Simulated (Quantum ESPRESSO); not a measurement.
# Ta: heat capacity C_V against temperature, fitted and tested on a withheld row

System: Ta, 1 Ta in the cell, space group Im-3m. Cell as run: a = 2.875, b = 2.875, c = 2.875 Å, angles 70.5, 109.5, 70.5°, 1 atoms. From the study “Ta (Im-3m): phonons by linear response”.

Method: DFT PBE, scalar-relativistic, plane waves, PseudoDojo norm-conserving pseudopotentials (Quantum ESPRESSO 7.5). Settings shared by all rows: cutoff 64 Ry, 16×16×16 k-mesh, Marzari-Vanderbilt occupations, smearing width 0.02 Ry, 4×4×4 q-mesh, acoustic sum rule “simple”, DOS mesh 19×19×19. These are harmonic frequencies at zero temperature: anharmonic shifts and linewidths and thermal expansion are left out. Spin-orbit coupling is left out, which can matter for the heavy elements here.

Harmonic thermodynamic functions per atom, summed over the density of states scaled to three modes an atom; melting is ignored.

The table, with one value held back:

```tsv
temperature (K)	heat capacity C_V (J/mol-atom/K)
0	0.00
50	12.10
100	20.32
200	23.65
300	24.36
400	?
500	24.73
600	24.80
700	24.83
800	24.86
900	24.88
1000	24.89
```

Q: What heat capacity C_V should the row at temperature = 400 K hold? Fit a suitable law to the other rows.

**Law.** At high temperature the harmonic heat capacity approaches 3R as C_V = 3R (1 − Θ²/20T² + b/T⁴), a parabola in 1/T², with Θ the second-moment Debye temperature. Only rows above 0.85 × 3R are used. In symbols, C_V = c0 + c1 w + c2 w², w = 10⁴/T², with heat capacity C_V in J/mol-atom/K.

**Fit.** Least squares on 8 rows gives c0 = 24.9431, c1 = -5.3135 and c2 = 0.56464.

```tsv
temperature (K)	w	computed	fit	computed − fit
200	0.25	23.65	23.650	0.000
300	0.11111	24.36	24.360	0.000
500	0.04	24.73	24.731	-0.001
600	0.027778	24.80	24.796	0.004
700	0.020408	24.83	24.835	-0.005
800	0.015625	24.86	24.860	0.000
900	0.012346	24.88	24.878	0.002
1000	0.01	24.89	24.890	0.000
```

The intercept, 24.94, stands against 3R = 24.94 J/(mol K). From the linear term, Θ = √(−20 × 10⁴ c1 / c0) = 206 K.

**Prediction.** At temperature = 400 K, w = 0.0625, so the law predicts 24.613 J/mol-atom/K. The computed value is 24.61 J/mol-atom/K, within one unit of its last digit of the prediction. The row lies between fitted rows, so this is an interpolation. The miss is of the size of the rounding of the printed values.

Measured cost of this study's runs, whether or not they are used above (PBE, Ta, 1 atom, k-mesh 16×16×16, cutoff 64 Ry), on shared hosts:

| program | run | q-mesh | hardware | wall time |
| --- | --- | --- | --- | --- |
| Quantum ESPRESSO's pw.x | SCF | – | 4 MPI ranks of Arm Neoverse V1 | 7.3 s |
| Quantum ESPRESSO's ph.x | phonons by linear response | 4×4×4 | 4 MPI ranks of Arm Neoverse V1 | 44 min |
| Quantum ESPRESSO's matdyn.x | phonon density of states | 4×4×4 | 1 thread of Arm Neoverse V1 | 2.9 s |

Each time is that of one step. Some steps read the files of earlier runs, which need not all be listed here.

[Host names and launcher messages were left out of these logs when they were recorded.]

[Logs are printed without paths, hosts, clocks, repeated set-up lines and the standing remarks that a program may print on its own settings, such as how far it seeks lower states.]

[Hosts, paths, dates, database ids (printed as entryN), source tags and the programs' standing remarks are cut or masked in the printed files.]
